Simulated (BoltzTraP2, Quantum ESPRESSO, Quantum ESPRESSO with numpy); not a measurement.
# InP: |S| of holes against n = N_ionised, fitted and tested on a withheld row

The database entry behind the starting cell differs from later determinations by our own check (0.1 to 0.3 % short, probably kX units), so it need not match the best structure at ambient conditions.

System: InP, 1 In and 1 P in the cell, space group F-43m. Cell as run: a = 4.144, b = 4.144, c = 4.144 Å, angles 60.0, 60.0, 60.0°, 2 atoms. From the study “InP: polar coupling, polarons and model mobilities”.

Method: DFT LDA, scalar-relativistic, plane waves, GBRV ultrasoft pseudopotentials (Quantum ESPRESSO 7.5). Settings shared by all rows: cutoff 40 Ry, fixed occupations. The relaxation-time mobilities include in-scattering, computed again from the inputs after a first pass without it. The continuum model cannot tell whether a carrier traps itself on a few atoms, as holes do in many halides and oxides. Two models stand side by side: the polaron model dresses the carrier and counts polar modes alone, while the relaxation-time model keeps the bare mass and adds acoustic and impurity scattering, so their mobilities need not agree. Hellwarth's formula also reads low where kT is well under the phonon energy, by about 3kT/2ħω. These are closed-form models on parabolic, isotropic bands, good for trends.

Parabolic valleys; elastic rates added, polar scattering with in-scattering (Rode's ladder).

Results; the value marked ? is withheld:

```csv
n = N_ionised (cm⁻³),|S| of holes (μV/K)
1.000e15,1083
1.000e16,?
1.000e17,694
1.000e18,513
1.000e19,338
1.000e20,160
```

What |S| of holes should the row at n = N_ionised = 1.000e16 cm⁻³ hold? Fit a suitable law to the other rows.

**Law.** For a non-degenerate semiconductor the Seebeck coefficient moves by (k/e) ln 10 = 198 μV/K for each decade of carriers, a straight line in log10 n. Only rows with |S| over 200 μV/K (a picked bound, near the onset of degeneracy) and past any maximum of |S| are used. In symbols, S = c0 + c1 log10 n, with |S| of holes in μV/K.

**Fit.** Least squares on 4 rows: the means are 17.25 for log10 n and 657 for the value; the sums about the means are Sxx = 8.75 and Sxy = -1634. So c1 = Sxy/Sxx = -186.74 and c0 = 657 − c1 × 17.25 = 3878.31.

```csv
n = N_ionised (cm⁻³),log10 n,computed,fit,computed − fit
1.000e15,15,1083,1077.2,5.8
1.000e17,17,694,703.7,-9.7
1.000e18,18,513,517.0,-4.0
1.000e19,19,338,330.2,7.8
```

The slope is -187 μV/K a decade, 94 % of the non-degenerate 198.

**Prediction.** At n = N_ionised = 1.000e16 cm⁻³, log10 n = 16, so the law predicts 890.5 μV/K. The computed value is 886 μV/K, 4.5 below the prediction (0.5 % of it). The row lies between fitted rows, so this is an interpolation. The miss is smaller than the rms residual of the fit, 7.1.

Measured cost of this study's runs, whether or not they are used above (LDA, InP, 2 atoms), on shared hosts:

| program | run | k-mesh | cutoff | dense mesh | hardware | runs | wall time |
| --- | --- | --- | --- | --- | --- | --- | --- |
| Quantum ESPRESSO's pw.x | SCF | 6×6×6 | 40 Ry | – | 4 MPI ranks of Arm Neoverse V2 | 1 | 2.1 s |
| Quantum ESPRESSO's pw.x | SCF | 10×10×10 | 40 Ry | – | 4 MPI ranks of Arm Neoverse V2 | 1 | 4.8 s |
| Quantum ESPRESSO's pw.x | states at fixed density | 20×20×20 | 40 Ry | 20×20×20 | 4 MPI ranks of Arm Neoverse V2 | 1 | 20 s |
| Quantum ESPRESSO's pw.x | bands at fixed density | – | 40 Ry | – | 4 MPI ranks of Arm Neoverse V2 | 8 | 1.1 to 12 s each |
| BoltzTraP2 | BoltzTraP2 interpolation and integration | – | – | 20×20×20 | 4 threads of Arm Neoverse V2 | 1 | 4.9 s |
| Quantum ESPRESSO's pw.x | SCF | 8×8×8 | 40 Ry | – | 4 MPI ranks of Arm Neoverse V2 | 4 | 3.3 to 4.9 s each |
| Quantum ESPRESSO's pw.x | relaxation of atoms | 8×8×8 | 40 Ry | – | 4 MPI ranks of Arm Neoverse V2 | 2 | 15 to 16 s each |
| Quantum ESPRESSO's ph.x | phonons by linear response | 10×10×10 | 40 Ry | – | 4 MPI ranks of Arm Neoverse V2 | 1 | 60 s |
| Quantum ESPRESSO's dynmat.x | zone-centre modes, IR and Raman | 10×10×10 | 40 Ry | – | 1 thread of Arm Neoverse V2 | 2 | 0.47 s each |

Each time is that of one step. Some steps read the files of earlier runs, which need not all be listed here.

[Launcher and loader lines and one remark on files are left out of these logs.]

[Logs are printed without paths, hosts, clocks, repeated set-up lines and the standing remarks that a program may print on its own settings, such as how far it seeks lower states.]

[Hosts, paths, dates, database ids (printed as entryN), source tags and the programs' standing remarks are cut or masked in the printed files.]
